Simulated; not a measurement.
All by the program, LDA, independent particles, without spin-orbit coupling, without spin polarisation; meshes and broadenings differ.

**Question.** Order these by Drude plasma energy along the first axis, lowest first.
A. Sr2MgAl3 (P6_3/mmc), 29.7 Å³ an atom
B. Al2Pt (Fm-3m), 17.2 Å³ an atom
C. Al2Cu (I4/mcm), 15.0 Å³ an atom
D. GePt (Pnma), 16.1 Å³ an atom

**Answer.** D (4.09 eV), A (4.54 eV), B (7.95 eV), C (8.67 eV).

For reference: Al2Pt, a metal, with a Drude term, main peak of the conductivity above 1 eV at 8.42 eV; Sr2MgAl3, a metal, with a Drude term, main peak of the conductivity above 1 eV at 1.78 eV; Al2Cu, a metal, with a Drude term, main peak of the conductivity above 1 eV at 2.05 eV; GePt, a metal, with a Drude term, main peak of the conductivity above 1 eV at 3.24 eV.

Wall times in the study that this comes from, which may hold more runs than are used here (cutoff 420 eV), on shared hosts:

| run | level | formula | atoms | k-mesh | dense mesh | hardware | wall time |
| --- | --- | --- | --- | --- | --- | --- | --- |
| SCF and bands | PBE | Al2Pt | 3 | 7×7×7 | – | 4 threads of Arm Neoverse V1 | 1.4 s |
| SCF and optical response | LDA | Al2Pt | 3 | 9×9×9 | 10×10×10 | 4 threads of Arm Neoverse V1 | 9.9 s |
| SCF and bands | PBE | Sr2MgAl3 | 12 | 4×4×3 | – | 4 threads of AMD EPYC 9R14 (Zen 4) | 12 s |
| SCF and optical response | LDA | Sr2MgAl3 | 12 | 4×4×3 | 6×6×2 | 4 threads of AMD EPYC 9R14 (Zen 4) | 2.3 min |
| SCF and bands | LDA | Al2Cu | 6 | 6×6×6 | – | 4 threads of Intel Xeon at 2.50GHz (Skylake/Cascade Lake) | 5.8 s |
| SCF and optical response | LDA | Al2Cu | 6 | 6×6×6 | 8×8×8 | 4 threads of Intel Xeon at 2.50GHz (Skylake/Cascade Lake) | 2 min |
| SCF and bands | PBE | GePt | 8 | 4×6×4 | – | 4 threads of AMD EPYC 9R14 (Zen 4) | 12 s |
| SCF and optical response | LDA | GePt | 8 | 4×6×4 | 4×6×4 | 4 threads of AMD EPYC 9R14 (Zen 4) | 4.5 min |
